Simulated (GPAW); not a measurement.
# ZnSe (Stilleite): second-harmonic generation and kin

Aim: the second-order susceptibility of ZnSe (Stilleite), which has no centre of inversion.

Calculated with GPAW 26.7.0; DFT, LDA, plane-wave PAW (GPAW data sets), scalar-relativistic, independent-particle second-harmonic generation.

Report form: the programs' logs are mostly left out.

## Step 1: Set-up

Symmetry: F-43m, No. 216, cubic system. The conventional cell has a = 5.668 Å, b = 5.668 Å, c = 5.668 Å, α = 90.00°, β = 90.00°, γ = 90.00°. Nearest to Se lie 4 Zn at 2.45 Å. Nearest to Zn lie 4 Se at 2.45 Å. Farther neighbours and most contacts between anions are not listed.

Coordinates:

```cif
data_structure
_symmetry_space_group_name_H-M 'P 1'
_symmetry_Int_Tables_number 1
_cell_length_a 4.0076
_cell_length_b 4.0076
_cell_length_c 4.0076
_cell_angle_alpha 60.000
_cell_angle_beta 60.000
_cell_angle_gamma 60.000
_cell_volume 45.51
loop_
_atom_site_label
_atom_site_type_symbol
_atom_site_fract_x
_atom_site_fract_y
_atom_site_fract_z
_atom_site_occupancy
Se1 Se 0.75000 0.75000 0.75000 1
Zn2 Zn 0.00000 0.00000 0.00000 1
```

## Step 2: Ground state

First the ground state: is it a metal or has it a gap?

This step: DFT, LDA, plane-wave PAW (GPAW data sets), scalar-relativistic, ground state (GPAW 26.7.0).

gs.py reads:

```python
from ase import Atoms
from ase.dft.bandgap import bandgap
from gpaw import GPAW, PW, FermiDirac

atoms = Atoms(['Se', 'Zn'],
              cell=[[0.000000000000, 2.833800000000, 2.833800000000],
                    [2.833800000000, 0.000000000000, 2.833800000000],
                    [2.833800000000, 2.833800000000, 0.000000000000]],
              scaled_positions=[[0.750000000000, 0.750000000000, 0.750000000000],
                                [0.000000000000, 0.000000000000, 0.000000000000]],
              pbc=[True, True, True])
atoms.calc = GPAW(mode=PW(500), xc='LDA', kpts={'size': (7, 7, 7), 'gamma': True},
                  occupations=FermiDirac(0.05), maxiter=150, txt='gs.txt')
print('energy (eV)', atoms.get_potential_energy())
print('Fermi level (eV)', atoms.calc.get_fermi_level())
print('valence electrons', atoms.calc.get_number_of_electrons())
print('gap (eV)', bandgap(atoms.calc, output=None)[0])
print('direct gap (eV)', bandgap(atoms.calc, direct=True, output=None)[0])
atoms.calc.write('gs.gpw')
```

Run with:

```console
$ OMP_NUM_THREADS=1 python gs.py
```

Elapsed: 7.9 s, on 1 thread of Arm Neoverse V1, shared host; peak memory 0.13 GiB.

Read-outs, printed or worked out from the files:

| Property | Result |
| --- | --- |
| energy | -7.438 eV |
| Fermi energy | 4.105 eV |
| gap on the k-mesh | 1.044 eV |
| direct gap on the mesh | 1.044 eV |
| electrons | 18 |

There is a gap, 1.04 eV on this mesh (points off the mesh can give less).

## Step 3: Momentum matrix elements

Second-order sums need momentum matrix elements between all pairs of bands on a mesh that isn't folded by the point group.

This step: DFT, LDA, plane-wave PAW (GPAW data sets), scalar-relativistic, bands at fixed density, momentum matrix elements (GPAW 26.7.0).

nlo.py reads:

```python
from ase.dft.bandgap import bandgap
from gpaw import GPAW, FermiDirac
from gpaw.nlopt.matrixel import make_nlodata

calc = GPAW('gs.gpw').fixed_density(kpts={'size': (10, 10, 10), 'gamma': False}, nbands=25, convergence={'bands': 19},
                                    occupations=FermiDirac(0.001), symmetry={'point_group': False, 'time_reversal': True}, txt='nlo.txt')
print('gap (eV)', bandgap(calc, output=None)[0])
print('direct gap (eV)', bandgap(calc, direct=True, output=None)[0])
print('top band over the Fermi level (eV)', min(calc.get_eigenvalues(kpt=k)[18] for k in range(len(calc.get_ibz_k_points()))) - calc.get_fermi_level())
calc.write('nlo.gpw', mode='all')
make_nlodata('nlo.gpw', ni=0, nf=19).write('mml.npz')
```

Run with:

```console
$ OMP_NUM_THREADS=1 python nlo.py
```

Elapsed: 4.4 min, on 1 thread; peak memory 0.56 GiB.

Numbers from this step:

* direct gap on the mesh: 1.392 eV

## Step 4: Second-harmonic generation

The second-order response, which needs sums over three bands.

This step: DFT, LDA, plane-wave PAW (GPAW data sets), scalar-relativistic, independent-particle second-harmonic generation (GPAW 26.7.0).

shg.py reads:

```python
import numpy as np
from gpaw.mpi import world
from gpaw.nlopt.basic import NLOData
from gpaw.nlopt.shg import get_shg

nlodata = NLOData.load('mml.npz', comm=world)
w = np.linspace(0.05, 6, 121)
for pol in ['xyz']:
    x = get_shg(nlodata, freqs=w, eta=0.1, pol=pol, eshift=0.5, gauge='lg', out_name=f'shg_{pol}.npy')
    np.savetxt(f'shg_{pol}.txt', np.c_[w, x[1].real * 1e12, x[1].imag * 1e12], fmt='%.5g', header='eV, Re and Im chi(2) in pm/V')
```

Run with:

```console
$ OMP_NUM_THREADS=1 python shg.py
```

Elapsed: 22 s, on 1 thread; peak memory 0.1 GiB.

This step gave:

```
largest chi(2) component at low energy : 78.78 pm/V
largest chi(2) at a resonance          : 307.7 pm/V
```

The |χ(2)(−2ω;ω,ω)|, xyz by pump photon energy:

pump photon energy (eV), |χ(2)(−2ω;ω,ω)|, xyz (pm/V) and a bar:
```
      0.2         81 ######
      0.4         87 #######
      0.6        101 ########
      0.8        134 ############
      1.0        115 ##########
      1.2        133 ############
      1.4        113 ##########
      1.6        125 ###########
      1.8        163 ###############
      2.0        174 #################
      2.2        182 #################
      2.4        171 ################
      2.6        116 ##########
      2.8        197 ###################
      3.0        208 ####################
      3.2        261 ##########################
      3.4        293 ##############################
      3.6        153 ##############
      3.8        273 ############################
      4.0         94 ########
      4.2         89 #######
      4.4         74 #####
      4.6         62 ####
      4.8         56 ###
      5.0         58 ####
      5.2         58 ###
      5.4         27 
      5.6         93 #######
      5.8         37 #
      6.0         51 ###
```

## Step 5: Shift current

The shift current is the intrinsic part of the bulk photovoltaic effect.

This step: DFT, LDA, plane-wave PAW (GPAW data sets), scalar-relativistic, independent-particle shift current (GPAW 26.7.0).

shift.py reads:

```python
import numpy as np
from ase.units import Ha
from gpaw.mpi import world
from gpaw.nlopt.basic import NLOData
from gpaw.nlopt.shift import get_shift

nlodata = NLOData.load('mml.npz', comm=world)
w = np.linspace(0.0, 8, 121)
for pol in ['xyz']:
    x = get_shift(nlodata, freqs=w, eta=0.2, pol=pol, eshift=0.5 / Ha, Etol=0.01, out_name=f'shift_{pol}.npy')
    np.savetxt(f'shift_{pol}.txt', np.c_[w, x[1].real * 1e6], fmt='%.5g', header='eV, sigma in uA/V^2')
```

Run with:

```console
$ OMP_NUM_THREADS=1 python shift.py
```

Run time: 1.6 s. Hardware: 1 thread; peak memory 0.1 GiB.

This step gave:

| Property | Result |
| --- | --- |
| largest shift conductivity in size | 36.94 uA/V² |

Shift-current conductivity, xyz against photon energy:

```
photon energy (eV)  shift-current conductivity, xyz (uA/V²)
               0.0                                        0
               0.5                                    0.136
               1.0                                    0.329
               1.5                                    0.853
               2.0                                     2.54
               2.5                                     4.13
               3.0                                     4.62
               3.5                                     8.63
               4.0                                     8.02
               4.5                                     17.1
               5.0                                     19.6
               5.5                                     31.1
               6.0                                     29.8
               6.5                                     24.5
               7.0                                     22.4
               7.5                                     15.2
               8.0                                     17.3
```

## Step 6: Outcome

```
largest chi(2) component at low energy (second-harmonic generation, xyz, scissors 0.5 eV) : 78.8 pm/V
largest shift conductivity in size (shift current, scissors 0.5 eV)                       : 36.9 uA/V²
```

The largest component at low energy is 78.8 pm/V with a scissors shift of 0.5 eV; the highest resonance of the components run reaches 308 pm/V on the program's fine grid, a height that hangs on mesh and broadening. Heights and fine structure depend on the k-mesh and the broadening typed. These are independent-particle sums without local fields or excitons; the scissors shift is typed, and χ(2) falls as the gap grows.

[Machine, clock and banner lines and Python warnings are left out of the logs.]

[Logs are printed without paths, hosts, clocks, repeated set-up lines and the standing remarks that a program may print on its own settings, such as how far it seeks lower states.]

[Hosts, paths, dates, database ids (printed as entryN), source tags and the programs' standing remarks are cut or masked in the printed files.]
